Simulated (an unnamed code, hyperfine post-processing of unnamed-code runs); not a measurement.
## Fermi-contact shifts in RbVF3

Aim: the shifts that the unpaired electrons of V give to the NMR lines of 19F and 87Rb in RbVF3 at 340 K.

Calculated with the unnamed code; DFT, PBEsol+U, plane-wave PAW, default files (PAW set soft_2), collinear spin, scalar-relativistic.

In doubt: where a d or f shell is part filled, a hybrid can land on a higher state (unnamed code), so the values of those runs are not to be relied on.

### Step 1. The structure

It takes space group Pm-3m (No. 221, cubic). The conventional cell has a = 4.182 Å, b = 4.182 Å, c = 4.182 Å, α = 90.00°, β = 90.00°, γ = 90.00°. Nearest to Rb lie 12 F at 2.96 Å. Nearest to V lie 6 F at 2.09 Å. Nearest to F lie 2 V at 2.09 Å and 4 Rb at 2.96 Å. F has 2 V at 2.09 Å and 4 Rb at 2.96 Å nearest. Farther neighbours and most contacts between anions are not listed.

The cell is an entry of the Crystallography Open Database; it need not be the form that is stable at ambient conditions. The run's cell holds 10 atoms, a multiple of the primitive cell, so that one ion can be reversed against another. The atoms were relaxed beforehand at this level of theory at fixed cell, with all moments parallel.

### Step 2. The ferromagnetic state

With all V moments parallel, the spin density at each nucleus is that of the fully magnetised paramagnet. A Hubbard U holds the open shell closer to the ion than the plain functional does, which changes how much spin reaches the ligands.

File input.yaml:

```yaml
crystal:
  lattice:
    - [8.364, 0.0, 0.0]
    - [0.0, 4.182, 0.0]
    - [0.0, 0.0, 4.182]
  atoms:
    - { symbol: Rb, position: [0.0, 0.0, 0.0] }
    - { symbol: Rb, position: [0.5, 0.0, 0.0] }
    - { symbol: V, position: [0.25, 0.5, 0.5], spin: 3.0 }
    - { symbol: V, position: [0.75, 0.5, 0.5], spin: 3.0 }
    - { symbol: F, position: [0.25, 0.0, 0.5] }
    - { symbol: F, position: [0.75, 0.0, 0.5] }
    - { symbol: F, position: [0.0, 0.5, 0.5] }
    - { symbol: F, position: [0.5, 0.5, 0.5] }
    - { symbol: F, position: [0.25, 0.5, 0.0] }
    - { symbol: F, position: [0.75, 0.5, 0.0] }
magnetization:
  spin_polarized: true
kpoints:
  mp_grid: { grid: [3, 6, 6] }
scf:
  lower_state_search: "off"
  occupations: { method: fermi_dirac, width: 0.02 }
hamiltonian:
  xc: pbesol
  hubbard: [{ species: V, l: d, u_eff: 3.25 }]
output:
  efg:
    contact_densities: true
    quadrupole_moments_barn: { Rb: 0.1335, V: -0.052 }
  forces: false
  write_density: true
  write_potential: true
  elf: true
  volumetric_format: npy
```

Launch:

```console
dft run input.yaml --threads 4 --pin off --max-ram 8192MiB --backend cpu --events-out ev --progress --plain --runs-dir out
```

Numbers of over 12 decimals in the logs are rounded to 6 here.

What it wrote:

```text
[a pick of lines, long numbers rounded; other set-up, energy and force rows are left out]
Functional definition: PBEsol
Crystal: 10 atoms, lattice volume = 146.279 Å³
Basis set: ecut = 420 eV, 2787 PW (Γ)
Symmetry: 32 space group operations
Magnetic group: BNS 221.92 (UNI 1594), of the structure as read, at distance tolerance 5.3e-5 Å
k-points: 20 of 108
Functional: x = pbesol(κ = 0.804, μ = 0.123457), c = pbesol(β = 0.046)
SCF iter   1: F=—  HF=-17031.478272 eV  |F-HF|=—  |Δ(HF+E_count)|=         —  Δρ=1.91e-1 (↑1.91e-1 ↓1.17e-1)  dr2=1.33e2  dr2_m=2.83e0  M=6.364 μB ∫|m|=7.993 μB  β_m=0.30  ethr=3.10e-3  ⟨swp⟩=7.0  Hψ=8502  notcnv=0  defer=7
preconditioner: auto → Kerker (q_TF=auto, 2.497 Å⁻¹)  [metal: Δε(μ)=0.021 eV  Ē_g=11.547 eV  σ=0.020 eV  W_gap=0.25  n_scr=38 (ndim 8)  ℏωp=24.9 eV  f_vac=0.000  D(μ)=11.76/eV (n_scr^D=150)]
SCF iter   2: F=—  HF=-17012.907132 eV  |F-HF|=—  |Δ(HF+E_count)|=    1.86e1  Δρ=4.00e-2 (↑4.00e-2 ↓2.23e-2)  dr2=4.70e0  dr2_m=4.06e-1  M=6.000 μB ∫|m|=6.462 μB  β_m=0.30  ethr=3.10e-3  ⟨swp⟩=4.0  Hψ=5988  notcnv=0  defer=189
SCF iter   3: F=—  HF=-17013.519342 eV  |F-HF|=—  |Δ(HF+E_count)|=   6.12e-1  Δρ=2.96e-2 (↑2.96e-2 ↓1.62e-2)  dr2=2.24e0  dr2_m=2.49e-1  M=6.000 μB ∫|m|=6.327 μB  β_m=0.30  ethr=3.10e-3  ⟨swp⟩=2.7  Hψ=2899  notcnv=0  defer=200
SCF iter   4: F=—  HF=-17014.026529 eV  |F-HF|=—  |Δ(HF+E_count)|=   5.07e-1  Δρ=2.24e-2 (↑2.24e-2 ↓1.27e-2)  dr2=1.35e0  dr2_m=1.45e-1  M=6.000 μB ∫|m|=6.257 μB  β_m=0.65  ethr=2.61e-3  ⟨swp⟩=2.1  Hψ=2633  notcnv=0  defer=198
SCF iter   5: F=—  HF=-17014.584669 eV  |F-HF|=—  |Δ(HF+E_count)|=   5.58e-1  Δρ=4.32e-3 (↑3.61e-3 ↓4.32e-3)  dr2=9.86e-2  dr2_m=1.65e-3  M=6.000 μB ∫|m|=6.118 μB  β_m=0.74  ethr=1.57e-3  ⟨swp⟩=3.3  Hψ=4273  notcnv=0  defer=210
SCF iter   6: F=—  HF=-17014.584390 eV  |F-HF|=—  |Δ(HF+E_count)|=   2.80e-4  Δρ=2.89e-3 (↑2.89e-3 ↓2.32e-3)  dr2=4.03e-2  dr2_m=3.66e-4  M=6.000 μB ∫|m|=6.110 μB  β_m=0.82  ethr=1.15e-4  ⟨swp⟩=3.0  Hψ=3961  notcnv=0  defer=200
SCF iter   7: F=—  HF=-17014.581584 eV  |F-HF|=—  |Δ(HF+E_count)|=   2.81e-3  Δρ=7.40e-4 (↑7.40e-4 ↓6.29e-4)  dr2=4.66e-3  dr2_m=4.33e-5  M=6.000 μB ∫|m|=6.110 μB  β_m=0.91  ethr=4.68e-5  ⟨swp⟩=3.4  Hψ=3730  notcnv=0  defer=200
SCF iter   8: F=—  HF=-17014.581252 eV  |F-HF|=—  |Δ(HF+E_count)|=   3.32e-4  Δρ=2.96e-4 (↑2.96e-4 ↓1.83e-4)  dr2=4.27e-4  dr2_m=1.61e-5  M=6.000 μB ∫|m|=6.109 μB  β_m=0.96  ethr=5.42e-6  ⟨swp⟩=2.6  Hψ=3589  notcnv=0  defer=200
SCF iter   9: F=—  HF=-17014.581183 eV  |F-HF|=—  |Δ(HF+E_count)|=   6.95e-5  Δρ=8.42e-5 (↑8.42e-5 ↓6.21e-5)  dr2=5.10e-5  dr2_m=1.02e-6  M=6.000 μB ∫|m|=6.110 μB  β_m=0.98  ethr=4.97e-7  ⟨swp⟩=2.1  Hψ=3175  notcnv=0  defer=200
SCF iter  10: F=—  HF=-17014.581196 eV  |F-HF|=—  |Δ(HF+E_count)|=   1.32e-5  Δρ=4.89e-5 (↑4.89e-5 ↓4.07e-5)  dr2=9.89e-6  dr2_m=2.79e-7  M=6.000 μB ∫|m|=6.110 μB  β_m=0.94  ethr=5.93e-8  ⟨swp⟩=2.1  Hψ=3510  notcnv=0  defer=200
SCF iter  11: F=—  HF=-17014.581198 eV  |F-HF|=—  |Δ(HF+E_count)|=   2.12e-6  Δρ=1.57e-5 (↑1.57e-5 ↓1.25e-5)  dr2=1.41e-6  dr2_m=3.49e-8  M=6.000 μB ∫|m|=6.110 μB  β_m=0.96  ethr=1.15e-8  ⟨swp⟩=2.0  Hψ=3555  notcnv=0  defer=200
iter 12 met the thresholds in force, and the SCF goes on: an eigenvalue changes by 0.18 meV, over its tolerance of 0.07 meV (output.eigenvalues, Limitations)
SCF iter  12: F=-17014.581199 eV  HF=-17014.581199 eV  |F-HF|=1.54e-7  |Δ(HF+E_count)|=   1.39e-6  Δρ=4.54e-6 (↑4.54e-6 ↓4.21e-6)  dr2=7.96e-8  dr2_m=4.83e-9  M=6.000 μB ∫|m|=6.110 μB  β_m=0.98  ethr=1.16e-10  ⟨swp⟩=10.2  Hψ=9629  notcnv=0
SCF iter  13: F=-17014.581199 eV  HF=-17014.581199 eV  |F-HF|=1.02e-8  |Δ(HF+E_count)|=   1.79e-7  Δρ=1.19e-6 (↑1.19e-6 ↓1.06e-6)  dr2=4.87e-9  dr2_m=1.73e-10  M=6.000 μB ∫|m|=6.110 μB  ethr=9.25e-11  ⟨swp⟩=2.0  Hψ=6576  notcnv=0
SCF 1 converged in 13 iterations: F = -17014.581199 eV  dr2 = 4.87e-9
SCF converged after 13 iterations
an eigenvalue changed by more than its tolerance at an iteration that met the thresholds in force, so the SCF went on 1 time: the last check found none over its tolerance
Magnetization: 6.0000 μB (46.0000 up, 40.0000 down)
Absolute magnetization: 6.1166 μB (∫|ρ↑−ρ↓|, with the PAW one-centre terms)
Per-site moments (μB) at R_I (Å): [(0.00353926, 1.219812), (0.00353926, 1.219812), (2.250780, 0.862538), (2.250780, 0.862538), (0.018408, 0.862538), (0.018408, 0.862538), (0.018408, 0.862538), (0.018408, 0.862538), (0.018408, 0.862538), (0.018408, 0.862538)]
Free energy (F): -17014.581199 eV
Fermi energy:    9.042026 eV
--- PAW observables at the nuclei: V_zz in 10²¹ V/m², potentials from the cell's mean, atoms counted from 1 ---
  atom   1  Rb V_zz =    -0.000012   η = 0.0000   by run symmetry: allowed   C_q = -0.0000 MHz
            electrostatic potential = -5307.381988 V   contact ρ = 361341.428913 e/Å³   contact ρ_s (e/Å³): all electrons +0.001319, valence +0.001522
  atom   2  Rb V_zz =    -0.000012   η = 0.0000   by run symmetry: allowed   C_q = -0.0000 MHz
            electrostatic potential = -5307.381988 V   contact ρ = 361341.428913 e/Å³   contact ρ_s (e/Å³): all electrons +0.001319, valence +0.001522
  atom   3  V  V_zz =    +0.000030   η = 0.0000   by run symmetry: allowed   C_q = -0.0000 MHz
            electrostatic potential = -2689.866685 V   contact ρ = 65822.792155 e/Å³   contact ρ_s (e/Å³): all electrons -2.991166, valence +1.527622
  atom   4  V  V_zz =    +0.000030   η = 0.0000   by run symmetry: allowed   C_q = -0.0000 MHz
            electrostatic potential = -2689.866685 V   contact ρ = 65822.792155 e/Å³   contact ρ_s (e/Å³): all electrons -2.991166, valence +1.527622
  atom   5  F  V_zz =    +8.004437   η = 0.0000   by run symmetry: allowed
            electrostatic potential = -738.093837 V   contact ρ = 3108.461184 e/Å³   contact ρ_s (e/Å³): all electrons -0.117963, valence -0.090442
  atom   6  F  V_zz =    +8.004437   η = 0.0000   by run symmetry: allowed
            electrostatic potential = -738.093837 V   contact ρ = 3108.461184 e/Å³   contact ρ_s (e/Å³): all electrons -0.117963, valence -0.090442
  atom   7  F  V_zz =    +8.004433   η = 0.0000   by run symmetry: allowed
            electrostatic potential = -738.094059 V   contact ρ = 3108.461200 e/Å³   contact ρ_s (e/Å³): all electrons -0.117962, valence -0.090441
  atom   8  F  V_zz =    +8.004433   η = 0.0000   by run symmetry: allowed
            electrostatic potential = -738.094059 V   contact ρ = 3108.461200 e/Å³   contact ρ_s (e/Å³): all electrons -0.117962, valence -0.090441
  atom   9  F  V_zz =    +8.004437   η = 0.0000   by run symmetry: allowed
            electrostatic potential = -738.093837 V   contact ρ = 3108.461184 e/Å³   contact ρ_s (e/Å³): all electrons -0.117963, valence -0.090442
  atom  10  F  V_zz =    +8.004437   η = 0.0000   by run symmetry: allowed
            electrostatic potential = -738.093837 V   contact ρ = 3108.461184 e/Å³   contact ρ_s (e/Å³): all electrons -0.117963, valence -0.090442
--- Band table (eV; the first three rows and the last of 40) ---
  k-point 0 ↑: bands = ["-56.0530", "-56.0524", "-30.1054", "-30.0810", "-30.0810", "-30.0810", "-30.0805", "-30.0805", "-18.6554", "-18.5860", "-16.1347", "-16.1023", "-15.7800", "-15.7800", "-15.7761", "-15.7664", "-2.7889", "-2.7850", "-2.7850", "-2.7850", "-2.6881", "-2.6881", "1.0556", "1.6523", "1.6523", "1.6796", "1.6796", "1.6796", "2.2650", "2.4109", "2.4109", "2.6754", "2.8817", "2.8817", "2.8817", "2.9372", "2.9372", "3.1877", "3.1877", "3.1877", "6.3540", "6.3540", "6.3540", "6.4059", "7.2206", "7.2206", "10.2922", "10.8597", "10.8597", "10.8938", "11.5179", "12.9560", "13.1494", "13.1494", "14.1070", "14.1939"]
  k-point 1 ↑: bands = ["-56.0529", "-56.0524", "-30.1053", "-30.0871", "-30.0865", "-30.0809", "-30.0809", "-30.0803", "-18.6384", "-18.5784", "-16.1212", "-16.0638", "-15.7812", "-15.7790", "-15.7776", "-15.7749", "-2.8258", "-2.7866", "-2.7615", "-2.7615", "-2.7531", "-2.6583", "0.9489", "1.5219", "1.6228", "1.6747", "1.6747", "1.6901", "1.7471", "2.3377", "2.6136", "2.7575", "2.7581", "2.7581", "2.8278", "2.8678", "2.9161", "2.9994", "3.1078", "3.1078", "6.3669", "6.5882", "6.5882", "6.6267", "7.2212", "7.3383", "10.7168", "10.8695", "11.0339", "11.1952", "11.7855", "13.3148", "13.3699", "13.4985", "14.1016", "14.4056"]
  k-point 2 ↑: bands = ["-56.0526", "-56.0523", "-30.1050", "-30.0993", "-30.0987", "-30.0806", "-30.0806", "-30.0801", "-18.6037", "-18.5632", "-16.1049", "-15.9803", "-15.7922", "-15.7875", "-15.7771", "-15.7744", "-2.8978", "-2.8753", "-2.7886", "-2.7131", "-2.7131", "-2.5967", "0.7064", "1.2103", "1.2697", "1.5309", "1.6616", "1.6616", "1.8106", "2.1910", "2.3933", "2.4603", "2.5195", "2.5195", "2.7255", "2.7843", "2.8417", "2.9886", "2.9886", "3.3054", "6.3928", "7.0181", "7.0181", "7.0326", "7.2226", "7.5911", "10.8864", "11.1028", "11.2898", "12.2066", "12.4670", "13.8465", "13.9362", "14.1595", "14.1670", "15.2428"]
  k-point 19 ↓: bands = ["-53.4142", "-53.4142", "-27.5125", "-27.5125", "-27.5121", "-27.5121", "-27.5024", "-27.4834", "-18.5367", "-18.5299", "-15.8486", "-15.7689", "-15.7379", "-15.7379", "-15.7322", "-15.7322", "-3.0591", "-3.0591", "-2.9805", "-2.9705", "-2.9705", "-2.7116", "0.5580", "0.7389", "1.6496", "1.6529", "1.7227", "1.8551", "1.9287", "2.2093", "2.4007", "2.4007", "2.4802", "2.4802", "3.0998", "3.0998", "3.3564", "3.3564", "3.4600", "3.4685", "12.9046", "12.9327", "12.9327", "13.1439", "13.1439", "13.3258", "13.3793", "13.4801", "14.1796", "14.1918", "14.1918", "14.2503", "14.2528", "14.2612", "15.2234", "15.2234"]
Occupation matrices written to <dir>
```

The job ended after 19 s (4 threads of Arm Neoverse N1, shared host; peak memory 0.77 GiB; 72 s of CPU time).

The cell holds 6.00 μB on 2 V, so S = 1.50. The contact field is B = (2μ₀/3) μB ρ_s, 7.769 T for 1 e/Å³, and A_iso = γB/(2πS) sums over all ions. The valence part leaves out the polarisation of the shells that the files keep in the core (H has none; for Li and Na most or all inner electrons count as valence):

| site | atom | atoms in cell | links to V | field (T) | valence part (T) | A_iso (MHz) |
| --- | --- | --- | --- | --- | --- | --- |
| F | 5 | 6 | bonded to 2 V at 2.09 Å | -0.916 | -0.703 | -24.5 |
| Rb | 1 | 2 | 8 V through links of 90° (24) | 0.0103 | 0.0118 | 0.0955 |

Spin density in the ac plane at fractional y = 0.500, with atoms of V and F within 0.2 Å of it.

Ten even steps from '0' (0.0 e/Å³) to '9' (2.9 e/Å³), each cell a mean:
```
00000000000000000000000
00000000000000000000000
00000000000000000000000
00001111000000001110000
00002662000000004741000
00002882000000005950000
00001331000000002331000
00000000000000000000000
00000000000000000000000
00000000000000000000000
00000000000000000000000
```
Columns run along a (8.4 Å), rows up along c (4.2 Å). Atoms in or near the plane, at fractional coordinates: V at (0.25, 0.50), V at (0.75, 0.50), F at (0.00, 0.50), F at (0.50, 0.50), F at (0.25, 0.00), F at (0.75, 0.00).

### Step 3. Spin flips

Above the ordering point the moments are not free: their couplings set the Weiss constant, which scales every shift. Reversing one ion measures these couplings, and shows at once how much of each shift that ion sends.

Edit input.yaml of step 2 so:

```diff
@@ -8,4 +8,4 @@
     - { symbol: Rb, position: [0.5, 0.0, 0.0] }
-    - { symbol: V, position: [0.25, 0.5, 0.5], spin: 3.0 }
-    - { symbol: V, position: [0.75, 0.5, 0.5], spin: 3.0 }
+    - { symbol: V, position: [0.25, 0.5, 0.5], spin: -2.3 }
+    - { symbol: V, position: [0.75, 0.5, 0.5], spin: 2.3 }
     - { symbol: F, position: [0.25, 0.0, 0.5] }
@@ -31,5 +31 @@
   forces: false
-  write_density: true
-  write_potential: true
-  elf: true
-  volumetric_format: npy
```

What it wrote:

```text
[a pick of lines, long numbers rounded; other set-up, energy and force rows are left out]
[...]
atom   1  Rb V_zz =    -0.019366   η = 0.0000   by run symmetry: allowed   C_q = -0.0625 MHz
[...]
atom   2  Rb V_zz =    -0.019366   η = 0.0000   by run symmetry: allowed   C_q = -0.0625 MHz
[...]
atom   3  V  V_zz =    +0.008657   η = 0.0000   by run symmetry: allowed   C_q = -0.0109 MHz
[...]
atom   4  V  V_zz =    +0.008657   η = 0.0000   by run symmetry: allowed   C_q = -0.0109 MHz
[...]
atom   5  F  V_zz =    +8.014558   η = 0.0024   by run symmetry: allowed
[...]
atom   6  F  V_zz =    +8.014558   η = 0.0024   by run symmetry: allowed
[...]
atom   7  F  V_zz =    +7.967792   η = 0.0000   by run symmetry: allowed
[...]
atom   8  F  V_zz =    +7.967792   η = 0.0000   by run symmetry: allowed
[...]
atom   9  F  V_zz =    +8.014558   η = 0.0024   by run symmetry: allowed
[...]
atom  10  F  V_zz =    +8.014558   η = 0.0024   by run symmetry: allowed
[...]
Occupation matrices written to <dir>
```

The job ended after 10 s (4 threads; peak memory 0.7 GiB).

The parallel state has -17014.5812 eV at zero smearing. Each flip reverses one ion with all its periodic images. It gives an energy and, by half the change of the contact field, the share of that set of ions in each shift at 340 K (ppm; atoms of one site can get unlike shares):

| atom reversed | energy (eV) | change (meV) | F | Rb |
| --- | --- | --- | --- | --- |
| V3 | -17014.6029 | -21.7 | -3110 / -1510 / 93 | 17 |

In mean-field theory Θ = ΔE (S + 1) / (6 S k_B): Θ = -70 K. Couplings between an ion and its own images are missing, and in this cell images lie no farther than 1.2 times the shortest distance between magnetic ions, so couplings that may matter are lost and this Θ is not relied on. Θ = 0 is used for the shifts.

### Step 4. Cost against result

Spin transfer to the ligands hangs on how far the functional delocalises the open shell, so other levels show how much the fields depend on it.

Contact fields (T) with all moments parallel; times on 4 threads of Arm Neoverse N1, shared host. HSE06 ran on a 2×4×4 mesh, against 3×6×6 for the first row. r2SCANh ran on a 2×4×4 mesh, against 3×6×6 for the first row. Each level takes the cutoff that its files ask for.

| level | moment (μB) | time | F | Rb |
| --- | --- | --- | --- | --- |
| PBEsol +U V 3.25 eV | 6.00 | 19 s | -0.916 | 0.0103 |
| PBEsol +U V 4 eV | 6.00 | 16 s | -0.930 | 0.0435 |
| r2SCAN +U V 2.5 eV | 6.00 | 33 s | 0.276 | -0.324 |
| HSE06 (in doubt) | 6.00 | 83 s | -0.396 | -0.414 |
| r2SCANh (in doubt) | 6.00 | 1.9 min | 0.335 | -0.604 |

### Step 5. Scaling to the paramagnet

The shift is δ = B · g μB (S + 1) / (3 k_B (T − Θ)) with g = 2; at 340 K and Θ = 0 K one tesla gives 3293 ppm. The anisotropy is a sum over point dipoles on the V ions, scaled alike; on atoms bound to V, spin in their own p shell adds an anisotropy that this leaves out.

| site | nucleus | δ_iso (ppm) | with the calculated Θ | reduced anisotropy (ppm) | asymmetry |
| --- | --- | --- | --- | --- | --- |
| F | 19F | -3020 | -2500 | 3770 | 0.00 |
| Rb | 87Rb | 34 | 28 | 0.0 | 0.00 |

The reduced anisotropy is δ_zz − δ_iso, with zz the principal value farthest from δ_iso. The Weiss constant adds its own doubt: exchange couplings from semilocal functionals with a U can miss even their sign, and a Θ lower by 100 K would lower every shift by 23 %.

19F MAS at 9.4 T (376.7 MHz), 40 kHz, 340 K; contact and dipolar shift alone, no orbital or quadrupolar part; the isotropic lines and the strongest sidebands, 30 of 59 lines. Lines of the NMR spectrum (strongest = 100):

| position (ppm) | label | intensity |
| --- | --- | --- |
| -4929.0 | F -18 | 43 |
| -4822.8 | F -17 | 83 |
| -4716.6 | F -16 | 100 |
| -4610.4 | F -15 | 84 |
| -4504.2 | F -14 | 73 |
| -4398.1 | F -13 | 49 |
| -4291.9 | F -12 | 29 |
| -4185.7 | F -11 | 24 |
| -4079.5 | F -10 | 24 |
| -3973.4 | F -9 | 37 |
| -3867.2 | F -8 | 39 |
| -3761.0 | F -7 | 35 |
| -3654.8 | F -6 | 22 |
| -3548.7 | F -5 | 20 |
| -3442.5 | F -4 | 26 |
| -3336.3 | F -3 | 30 |
| -3230.1 | F -2 | 27 |
| -3017.8 | F centre | 22 |
| -2911.6 | F +1 | 26 |
| -2805.4 | F +2 | 22 |
| -2699.2 | F +3 | 18 |
| -2593.1 | F +4 | 19 |
| -2486.9 | F +5 | 24 |
| -2380.7 | F +6 | 18 |
| -2168.4 | F +8 | 23 |
| -2062.2 | F +9 | 18 |
| -1849.8 | F +11 | 21 |
| -1531.3 | F +14 | 18 |
| -1318.9 | F +16 | 21 |
| -894.2 | F +20 | 18 |

### Step 6. A run that failed

One trial run was spoilt on purpose (a U on a shell that isn't there).

Edit input.yaml of step 3 so:

```diff
@@ -8,4 +8,4 @@
     - { symbol: Rb, position: [0.5, 0.0, 0.0] }
-    - { symbol: V, position: [0.25, 0.5, 0.5], spin: -2.3 }
-    - { symbol: V, position: [0.75, 0.5, 0.5], spin: 2.3 }
+    - { symbol: V, position: [0.25, 0.5, 0.5], spin: 3.0 }
+    - { symbol: V, position: [0.75, 0.5, 0.5], spin: 3.0 }
     - { symbol: F, position: [0.25, 0.0, 0.5] }
@@ -23,5 +23,6 @@
   occupations: { method: fermi_dirac, width: 0.02 }
+  max_iter: 60
 hamiltonian:
   xc: pbesol
-  hubbard: [{ species: V, l: d, u_eff: 3.25 }]
+  hubbard: { sites: [{ species: F, l: f, u_eff: 30.0 }] }
 output:
@@ -30,2 +31,2 @@
     quadrupole_moments_barn: { Rb: 0.1335, V: -0.052 }
-  forces: false
+  forces: true
```

What it wrote:

```text
Error: inconsistent input (hamiltonian.hubbard.sites[].l, hamiltonian.hubbard.sites[].shell): the file of F doesn't list 4f, and it can't be added: PBE doesn't bind the shell 4f of the free atom, whose level lies at +1.15 eV. Type an atom or ion with it (hamiltonian.pseudopotentials.projection_atoms), take another file or name another shell
```

Elapsed: 0.22 s, on 4 threads; peak memory 0.09 GiB.

The program refused it. It gives no fields.

### Step 7. Summary of results

| Quantity | Value |
| --- | --- |
| spin of V | 1.50 |
| Weiss constant, mean field (rough, not used) | -70 K |
| 19F contact shift at 340 K, Θ = 0 K | -3020 ppm |
| 87Rb contact shift at 340 K, Θ = 0 K | 34 ppm |

**Reading.** At 340 K the V moments shift 19F on F by -3020 ppm and 87Rb on Rb by 34 ppm, scaled with a pure Curie law. No measured Weiss constant is at hand, and the one from single flips is too rough to scale with, so the shifts are given for a pure Curie law; each 30 K of Θ would move them by about 9 %. The flip reverses only 2 of the 6 nearest couplings; if all are alike and farther ones are small, Θ would be near -209 K, and at 340 K every shift would be 0.62 times the value at Θ = 0. The calculated Θ of -70 K would multiply them by 0.83. Over the levels shown that keep the moment and carry no mark, the field at F runs from -0.930 T (PBEsol +U V 4 eV) to 0.276 T (r2SCAN +U V 2.5 eV); among the sites in the table it changes sign at F and Rb. On F and Rb the levels differ even in sign, so neither size nor sign of that shift is settled. All this holds only well above the ordering temperature and the strongest exchange, neither of which is computed. The orbital (chemical) shift and the pseudocontact shift from g anisotropy are not included. For anions bound to the magnetic ion the point-dipole anisotropy lacks the spin in their own p orbitals, and their lines are broad and relax fast. The dipole sum is for a spherical crystallite; bulk susceptibility, which broadens real lines, and quadrupolar couplings are left out.

[Logs are printed without paths, hosts, clocks, repeated set-up lines and the standing remarks that a program may print on its own settings, such as how far it seeks lower states.]

[Hosts, paths, dates, database ids (printed as entryN), source tags and the programs' standing remarks are cut or masked in the printed files.]
